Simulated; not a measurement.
# The energy per atom of CsSi (I4_1/acd)

Aim: the relaxed structure and energy per atom of CsSi (I4_1/acd), a reference for formation energies.

Method: plane-wave PAW DFT, r2SCAN; relaxation of a reference phase for chemical potentials; PAW set soft_1.

## 1. The structure

The structure is tetragonal, space group I4_1/acd (No. 142). Conventional cell: a = 11.420 Å, b = 11.420 Å, c = 18.601 Å, α = 90.00°, β = 90.00°, γ = 90.00°. Cs has 8 Si at 3.74 to 4.07 Å and 4 Cs at 3.88 to 4.06 Å nearest. Nearest to Cs lie 6 Si at 3.81 to 3.97 Å and 5 Cs at 3.88 to 4.06 Å. Nearest to Si lie 3 Si at 2.41 to 2.42 Å and 7 Cs at 3.74 to 4.07 Å. Farther neighbours are not listed.

## 2. Reference phase

Cell and atoms are relaxed together, until forces and stress fall under their thresholds.

r2scan/input.yaml

```yaml
crystal:
  lattice:
    - [-5.7102127, 5.7102127, 9.3004482]
    - [5.7102127, -5.7102127, 9.3004482]
    - [5.7102127, 5.7102127, -9.3004482]
  atoms:
    - { symbol: Cs, position: [0.76598511, 0.375, 0.89098511] }
    - { symbol: Cs, position: [0.48401489, 0.875, 0.10901489] }
    - { symbol: Cs, position: [0.125, 0.73401489, 0.10901489] }
    - { symbol: Cs, position: [0.625, 0.01598511, 0.89098511] }
    - { symbol: Cs, position: [0.125, 0.23401489, 0.60901489] }
    - { symbol: Cs, position: [0.625, 0.51598511, 0.39098511] }
    - { symbol: Cs, position: [0.26598511, 0.375, 0.39098511] }
    - { symbol: Cs, position: [0.98401489, 0.875, 0.60901489] }
    - { symbol: Cs, position: [0.87038228, 0.87038228, 0.24076456] }
    - { symbol: Cs, position: [0.62961772, 0.62961772, 0.75923544] }
    - { symbol: Cs, position: [0.37961772, 0.12038228, 0.5] }
    - { symbol: Cs, position: [0.62038228, 0.87961772, 0.5] }
    - { symbol: Cs, position: [0.87961772, 0.37961772, 0.25923544] }
    - { symbol: Cs, position: [0.12038228, 0.62038228, 0.74076456] }
    - { symbol: Cs, position: [0.37038228, 0.12961772, 0.0] }
    - { symbol: Cs, position: [0.12961772, 0.37038228, 0.0] }
    - { symbol: Si, position: [0.95615389, 0.10206156, 0.96661605] }
    - { symbol: Si, position: [0.13544551, 0.98953784, 0.03338395] }
    - { symbol: Si, position: [0.29384611, 0.76046216, 0.64590767] }
    - { symbol: Si, position: [0.11455449, 0.64793844, 0.35409233] }
    - { symbol: Si, position: [0.39793844, 0.54384611, 0.03338395] }
    - { symbol: Si, position: [0.51046216, 0.36455449, 0.96661605] }
    - { symbol: Si, position: [0.73953784, 0.20615389, 0.35409233] }
    - { symbol: Si, position: [0.85206156, 0.38544551, 0.64590767] }
    - { symbol: Si, position: [0.79384611, 0.14793844, 0.53338395] }
    - { symbol: Si, position: [0.61455449, 0.26046216, 0.46661605] }
    - { symbol: Si, position: [0.45615389, 0.48953784, 0.85409233] }
    - { symbol: Si, position: [0.63544551, 0.60206156, 0.14590767] }
    - { symbol: Si, position: [0.35206156, 0.70615389, 0.46661605] }
    - { symbol: Si, position: [0.23953784, 0.88544551, 0.53338395] }
    - { symbol: Si, position: [0.01046216, 0.04384611, 0.14590767] }
    - { symbol: Si, position: [0.89793844, 0.86455449, 0.85409233] }
basis:
  ecutwfc: 500
  xc_grid: 2
hamiltonian:
  xc: r2scan
  pseudopotentials: { kind: paw, paw: { folder: soft_1 } }
kpoints:
  mp_grid: { grid: [4, 4, 4] }
scf:
  occupations: { method: fermi_dirac, width: 0.01 }
  max_iter: 150
output:
  forces: true
  stress: true
relax:
  f_tol: 0.01
  max_steps: 60
  cell: {}
checkpoint:
  write: "../r2scan.run"
  compress: false
  write_wavefunctions: false
  write_every: 100000
```

The run is started by

```console
$ dft run input.yaml --threads 4 --pin off --max-ram 6594MiB --backend cpu --events-out ev --progress --plain --runs-dir out
```

Numbers of over 12 decimals in the logs are rounded to 6 here.

The program printed:

```text
[... repeated set-up lines and file paths are left out, and long positions are rounded to six places ...]
Engine: dft, x86_64-unknown-linux-gnu
Pseudopotentials: kind: paw
Pseudopotential: Cs, paw, valence charge 9, recommended cutoff 500 eV (meta_gga), soft_1/Cs.paw
Pseudopotential: Si, paw, valence charge 4, recommended cutoff 500 eV (meta_gga), soft_1/Si.paw
Functional definition: r2SCAN
  parameter k0 = 0.174
  parameter k1 = 0.065
  parameter a1 = 4.9479
  exchange = r2scan_x(k0 = k0, k1 = k1, a1 = a1)
  correlation = r2scan_c
Crystal: 32 atoms, lattice volume = 1213.021 Å³
Basis set: ecut = 500 eV, 30737 PW (Γ), exchange–correlation on 180×180×180 points (8 copies of the dense FFT grid, shifted against one another)
Bands: 136, of which v1, the nominal top of the filled ones, is band 104 counted from 1 (103 counted from 0)
Symmetry: 16 space group operations
Space group: I41/acd (ITA 142), of the structure as read, at distance tolerance 1.1e-4 Å
k-points: 13 of 64
Non-local potential: Cs, projectors of the file, l = 0: 3, l = 1: 2, l = 2: 2, l = 3: 2
Non-local potential: Si, projectors of the file, l = 0: 2, l = 1: 2, l = 2: 1
PAW form: soft (Blöchl's): semilocal exchange-correlation on the pseudo side does not see the compensation charge
PAW frozen core: Cs, regenerated for the run's functional (the file was generated under x = pbe(κ = 0.804, μ = 0.219515), c = pbe(β = 0.066725))
PAW frozen core: Si, regenerated for the run's functional (the file was generated under x = pbe(κ = 0.804, μ = 0.219515), c = pbe(β = 0.066725))
PAW one-centre angular grid: Cs, 302 points (default); XC on 160 Gauss nodes
PAW one-centre angular grid: Si, 302 points (default); XC on 160 Gauss nodes
Initial density: superposition of atomic densities (chi_scale 0.1, normalization cell, long waves kept (reshape's long-wave potential 0.01 eV rms))
Initial wavefunctions: pseudopotential atomic-orbital guess
Functional: x = r2scan, c = r2scan; τ floored in thin density (d = 2e-4 eV/Å³)
SCF iter   1: F=—  HF=-101207.370771 eV  |F-HF|=—  |Δ(HF+E_count)|=         —  Δρ=1.71e-2  dr2=6.83e0  dr2_τ=1.35e-1  ethr=3.10e-3  ⟨swp⟩=9.5  Hψ=9680  notcnv=0  defer=115
preconditioner: auto → Resta (q_TF=auto, 2.034 Å⁻¹)  ε∞=3.2  [insulator: Δε(μ)=1.759 eV  Ē_g=9.619 eV  σ=0.010 eV  W_gap=1.00  n_scr=170 (ndim 8)  ℏωp=14.1 eV  f_vac=0.001  D(μ)=0.00/eV (n_scr^D=0)  ε∞_Penn≈3.2]
SCF iter   2: F=—  HF=-101206.884897 eV  |F-HF|=—  |Δ(HF+E_count)|=   4.86e-1  Δρ=1.03e-2  dr2=1.91e0  dr2_τ=2.10e-2  ethr=3.10e-3  ⟨swp⟩=3.2  Hψ=2364  notcnv=0  defer=335
SCF iter   3: F=—  HF=-101206.838849 eV  |F-HF|=—  |Δ(HF+E_count)|=   4.60e-2  Δρ=1.79e-3  dr2=6.70e-2  dr2_τ=6.42e-4  ethr=9.16e-4  ⟨swp⟩=4.4  Hψ=2668  notcnv=0  defer=127
automatic band count: iteration 3 solves 120 bands in place of 136: the levels show a gap, and the empty bands left out lie too high to hold charge; the band table lists the bands solved (type scf.n_extra_bands for more)
SCF iter   4: F=—  HF=-101206.858077 eV  |F-HF|=—  |Δ(HF+E_count)|=   1.92e-2  Δρ=3.75e-4  dr2=5.31e-3  dr2_τ=3.77e-5  ethr=3.22e-5  ⟨swp⟩=4.5  Hψ=2935  notcnv=0  defer=127
SCF iter   5: F=—  HF=-101206.858673 eV  |F-HF|=—  |Δ(HF+E_count)|=   5.96e-4  Δρ=1.44e-4  dr2=8.96e-4  dr2_τ=9.29e-6  ethr=2.55e-6  ⟨swp⟩=3.8  Hψ=3074  notcnv=0  defer=127
SCF iter   6: F=—  HF=-101206.858599 eV  |F-HF|=—  |Δ(HF+E_count)|=   7.42e-5  Δρ=3.27e-5  dr2=3.48e-5  dr2_τ=2.20e-7  ethr=4.31e-7  ⟨swp⟩=2.0  Hψ=1901  notcnv=0  defer=127
SCF iter   7: F=—  HF=-101206.859029 eV  |F-HF|=—  |Δ(HF+E_count)|=   4.30e-4  Δρ=7.16e-6  dr2=1.04e-6  dr2_τ=2.62e-8  ethr=1.67e-8  ⟨swp⟩=2.5  Hψ=2749  notcnv=0  defer=126
SCF iter   8: F=-101206.859029 eV  HF=-101206.859029 eV  |F-HF|=1.17e-8  |Δ(HF+E_count)|=   3.93e-7  Δρ=1.07e-6  dr2=3.36e-8  dr2_τ=7.02e-10  ethr=4.81e-11  ⟨swp⟩=5.5  Hψ=5815  notcnv=0
SCF 1 converged in 8 iterations: F = -101206.859029 eV  dr2 = 3.36e-8
  greatest PAW one-centre occupation: 0.925 electrons in one spin orbital (limit 2), on the Cs atom at site 15 (counted from 0), in its partial waves of l = 0
relax step   1: F+E_penalty+E_count = -101206.85902943 eV  Δ(F+E_penalty+E_count) = +0.000e0 eV  max|allowed force component| = 3.265e-2 eV/Å  Δτ_max = 0.0000 Å  P = -0.029 GPa  Ω = 1213.021 Å³  (8 SCF iters, dr2 threshold 1.00e-7 eV, accepted)
[... the SCF cycles and remarks between the steps are left out from here to the last step ...]
relax step   2: F+E_penalty+E_count = -101206.86071810 eV  Δ(F+E_penalty+E_count) = -1.689e-3 eV  max|allowed force component| = 9.204e-3 eV/Å  Δτ_max = 0.0027 Å  P = -0.016 GPa  Ω = 1211.156 Å³  energy of the carried Pulay correction = +5.616e-5 eV  (5 SCF iters, dr2 threshold 6.66e-8 eV, accepted)
Initial wavefunctions: pseudopotential atomic-orbital guess (no wavefunctions were taken with the density)
iter 1 solved again at ethr=9.81e-7 eV; its pass at ethr=3.10e-3 eV (dr2=2.04e-3 eV) is discarded
SCF iter   1: F=—  HF=-101206.860232 eV  |F-HF|=—  |Δ(HF+E_count)|=         —  Δρ=1.65e-6  dr2=8.06e-8  dr2_τ=1.10e-9  ethr=9.81e-7  ⟨swp⟩=10.0  Hψ=16610  notcnv=0  defer=4
eigensolver tolerance schedule: the retry pair's looser diagonalisation over-reported the residual by 25301.21 of it (diagonalisation noise at an unbounded share of the residual, at the tolerance the schedule requests for it); [...]
SCF iter   2: F=—  HF=-101206.860665 eV  |F-HF|=—  |Δ(HF+E_count)|=   4.33e-4  Δρ=9.30e-7  dr2=3.57e-8  dr2_τ=7.22e-10  ethr=3.88e-11  ⟨swp⟩=4.0  Hψ=4982  notcnv=0  defer=1
SCF iter   3: F=—  HF=-101206.860665 eV  |F-HF|=—  |Δ(HF+E_count)|=   3.80e-9  Δρ=6.11e-7  dr2=1.14e-8  dr2_τ=7.06e-11  ethr=1.72e-11  ⟨swp⟩=2.0  Hψ=1924  notcnv=0  defer=1
SCF iter   4: F=—  HF=-101206.860665 eV  |F-HF|=—  |Δ(HF+E_count)|=   5.43e-9  Δρ=4.55e-7  dr2=1.10e-8  dr2_τ=9.05e-11  ethr=5.47e-12  ⟨swp⟩=3.0  Hψ=3148  notcnv=0  defer=1
SCF iter   5: F=—  HF=-101206.860665 eV  |F-HF|=—  |Δ(HF+E_count)|=   2.01e-9  Δρ=2.71e-7  dr2=3.65e-9  dr2_τ=8.65e-12  ethr=5.31e-12  ⟨swp⟩=1.4  Hψ=1741  notcnv=0  defer=1
SCF iter   6: F=—  HF=-101206.860665 eV  |F-HF|=—  |Δ(HF+E_count)|=  6.55e-10  Δρ=1.21e-7  dr2=5.77e-10  dr2_τ=2.37e-12  ethr=1.76e-12  ⟨swp⟩=2.0  Hψ=2037  notcnv=0  defer=1
SCF iter   7: F=-101206.860665 eV  HF=-101206.860665 eV  |F-HF|=1.46e-10  |Δ(HF+E_count)|=  1.31e-10  Δρ=5.94e-8  dr2=1.64e-10  dr2_τ=9.44e-13  ethr=1.00e-12  ⟨swp⟩=4.2  Hψ=5200  notcnv=0
SCF 3 converged in 7 iterations: F = -101206.860665 eV  dr2 = 1.64e-10
relax step   3: F+E_penalty+E_count = -101206.86066518 eV  Δ(F+E_penalty+E_count) = +5.292e-5 eV  max|allowed force component| = 9.209e-3 eV/Å  Δτ_max = 0.0000 Å  P = -0.016 GPa  Ω = 1211.156 Å³  stress off target by 3.39e-2 GPa  SCF on the basis re-selected at this cell (its energy is not comparable with the rows above)  (7 SCF iters)
basis re-selected at this cell: Δ(F+E_penalty+E_count) = +5.292e-5 eV, ΔP = +0.000 GPa vs the last step (what re-selecting the basis moved, of the pressure what is left beyond the Pulay correction that the steps carried, after the strain that the cell walked [...]
SCF converged after 7 iterations
Free energy (F): -101206.860665 eV
Harris-Foulkes:  -101206.860665 eV  (|F-HF|=1.46e-10)
Internal energy: -101206.860665 eV  (E = F + TS)
E sigma→0 (E₀):  -101206.860665 eV
Fermi energy:    5.958234 eV
--- Per-component energies (eV) ---
  E_band       = -836.400456
  E_kinetic    = 2939.022647
  E_local      = -4270.189903  (includes V_loc(G=0)·N_el)
  E_nonlocal   = 709.068954
  E_hartree    = 1481.403350
  E_xc         = -3536.903151
  E_vxc        = -3215.533062  (∫ρ·V_xc dr)
  E_paw        = -89672.548919  (= ΣΔE_a)
  E_vpaw       = -102.853430  (= ΣTr[D̂ρ^β])
  E_aug_tail   = 0.000144  (compensation charges beyond the density's cutoff)
  E_vtau       = 141.277394  (kinetic-family band-sum trace: ∫τ·v_τ [+ j·A + Jᵃ·Aᵃ] dr)
  E_ewald      = -8856.288939
  E_core_change = -0.424847  (= ΣΔE_core)
  E_smearing   = -0.000000  (= −TS)
  E_closure    = 0.000000  (closes the sum)
  Σ components = -101206.860665   (vs F -101206.860665, Δ=0.00e0)
--- Forces (eV/Å), atoms counted from 1 ---
  atom   1  Cs     0.00000000     0.00074650     0.00000000
  atom   2  Cs    -0.00000000    -0.00074650     0.00000000
  atom   3  Cs    -0.00074650     0.00000000     0.00000000
  atom   4  Cs     0.00074650     0.00000000    -0.00000000
  atom   5  Cs    -0.00074650     0.00000000     0.00000000
  atom   6  Cs     0.00074650    -0.00000000    -0.00000000
  atom   7  Cs    -0.00000000     0.00074650     0.00000000
  atom   8  Cs    -0.00000000    -0.00074650    -0.00000000
  atom   9  Cs     0.00034513     0.00034513     0.00000000
  atom  10  Cs    -0.00034513    -0.00034513     0.00000000
  atom  11  Cs     0.00034513    -0.00034513     0.00000000
  atom  12  Cs    -0.00034513     0.00034513    -0.00000000
  atom  13  Cs    -0.00034513    -0.00034513     0.00000000
  atom  14  Cs     0.00034513     0.00034513    -0.00000000
  atom  15  Cs    -0.00034513     0.00034513     0.00000000
  atom  16  Cs     0.00034513    -0.00034513     0.00000000
  atom  17  Si     0.00496541    -0.00920857    -0.00588709
  atom  18  Si    -0.00496541     0.00920857    -0.00588709
  atom  19  Si     0.00496541     0.00920857     0.00588709
  atom  20  Si    -0.00496541    -0.00920857     0.00588709
  atom  21  Si     0.00920857    -0.00496541     0.00588709
  atom  22  Si    -0.00920857     0.00496541     0.00588709
  atom  23  Si    -0.00920857    -0.00496541    -0.00588709
  atom  24  Si     0.00920857     0.00496541    -0.00588709
  atom  25  Si    -0.00496541     0.00920857     0.00588709
  atom  26  Si     0.00496541    -0.00920857     0.00588709
  atom  27  Si    -0.00496541    -0.00920857    -0.00588709
  atom  28  Si     0.00496541     0.00920857    -0.00588709
  atom  29  Si    -0.00920857     0.00496541    -0.00588709
  atom  30  Si     0.00920857    -0.00496541    -0.00588709
  atom  31  Si     0.00920857     0.00496541     0.00588709
  atom  32  Si    -0.00920857    -0.00496541     0.00588709
  max |Σ_I F_I| component: 3.47e-18 eV/Å
--- Stress (GPa, compression-positive) ---
       -0.006718      -0.000000      -0.000000
       -0.000000      -0.006718       0.000000
       -0.000000       0.000000      -0.033945
  P = ⅓ Tr σ = -0.0158 GPa (-0.158 kbar)
--- Relaxed structure (2 steps of the walk, 2 accepted, 1 SCFs on fresh bases) ---
  F+E_penalty+E_count = -101206.86066518 eV   max|allowed force component| = 9.209e-3 eV/Å   (the final SCF, on the basis selected at the relaxed cell)
  cell:  # Å, volume = 1211.1560 Å³
    - [-5.708595, 5.708595, 9.291411]
    - [5.708595, -5.708595, 9.291411]
    - [5.708595, 5.708595, -9.291411]
  atoms:
    - { symbol: Cs, position: [0.766007, 0.375, 0.891007] }
    - { symbol: Cs, position: [0.483993, 0.875, 0.108993] }
    - { symbol: Cs, position: [0.125000, 0.733993, 0.108993] }
    - { symbol: Cs, position: [0.625, 0.016007, 0.891007] }
    - { symbol: Cs, position: [0.125, 0.233993, 0.608993] }
    - { symbol: Cs, position: [0.625, 0.516007, 0.391007] }
    - { symbol: Cs, position: [0.266007, 0.375000, 0.391007] }
    - { symbol: Cs, position: [0.983993, 0.875000, 0.608993] }
    - { symbol: Cs, position: [0.870374, 0.870374, 0.240748] }
    - { symbol: Cs, position: [0.629626, 0.629626, 0.759252] }
    - { symbol: Cs, position: [0.379626, 0.120374, 0.500000] }
    - { symbol: Cs, position: [0.620374, 0.879626, 0.5] }
    - { symbol: Cs, position: [0.879626, 0.379626, 0.259252] }
    - { symbol: Cs, position: [0.120374, 0.620374, 0.740748] }
    - { symbol: Cs, position: [0.370374, 0.129626, 0.0] }
    - { symbol: Cs, position: [0.129626, 0.370374, 0.0] }
    - { symbol: Si, position: [0.955906, 0.102101, 0.966538] }
    - { symbol: Si, position: [0.135563, 0.989367, 0.033462] }
    - { symbol: Si, position: [0.294094, 0.760633, 0.646195] }
    - { symbol: Si, position: [0.114437, 0.647899, 0.353805] }
    - { symbol: Si, position: [0.397899, 0.544094, 0.033462] }
    - { symbol: Si, position: [0.510633, 0.364437, 0.966538] }
    - { symbol: Si, position: [0.739367, 0.205906, 0.353805] }
    - { symbol: Si, position: [0.852101, 0.385563, 0.646195] }
    - { symbol: Si, position: [0.794094, 0.147899, 0.533462] }
    - { symbol: Si, position: [0.614437, 0.260633, 0.466538] }
    - { symbol: Si, position: [0.455906, 0.489367, 0.853805] }
    - { symbol: Si, position: [0.635563, 0.602101, 0.146195] }
    - { symbol: Si, position: [0.352101, 0.705906, 0.466538] }
    - { symbol: Si, position: [0.239367, 0.885563, 0.533462] }
    - { symbol: Si, position: [0.010633, 0.044094, 0.146195] }
    - { symbol: Si, position: [0.897899, 0.864437, 0.853805] }
```

It took 3.8 min on 4 threads of Intel Xeon Platinum 8375C at 2.90GHz (Ice Lake), shared host; peak memory 6 GiB; 14 min of CPU time.

Little changed from the start: no atom moved by 0.005 Å and no cell edge by 0.1 %.

Numbers from this step:

```
energy per atom on the program's zero : -3162.7144 eV
```

## 3. What came out

- formation energy from Cs (bcc) and Si (diamond): -0.153 eV/atom
- volume per atom, start and end: 37.91 and 37.85 Å³
- cell vectors at the end, lengths: 12.309, 12.309, 12.309 Å

The energy per atom is on the program's own zero and has a meaning only in differences between runs alike.

[Logs are printed without paths, hosts, clocks, repeated set-up lines and the standing remarks that a program may print on its own settings, such as how far it seeks lower states.]

[Elemental Th, Pa, Ac and Ra were run at their measured lattice, without relaxation.]

[Hosts, paths, dates, database ids (printed as entryN), source tags and the programs' standing remarks are cut or masked in the printed files.]
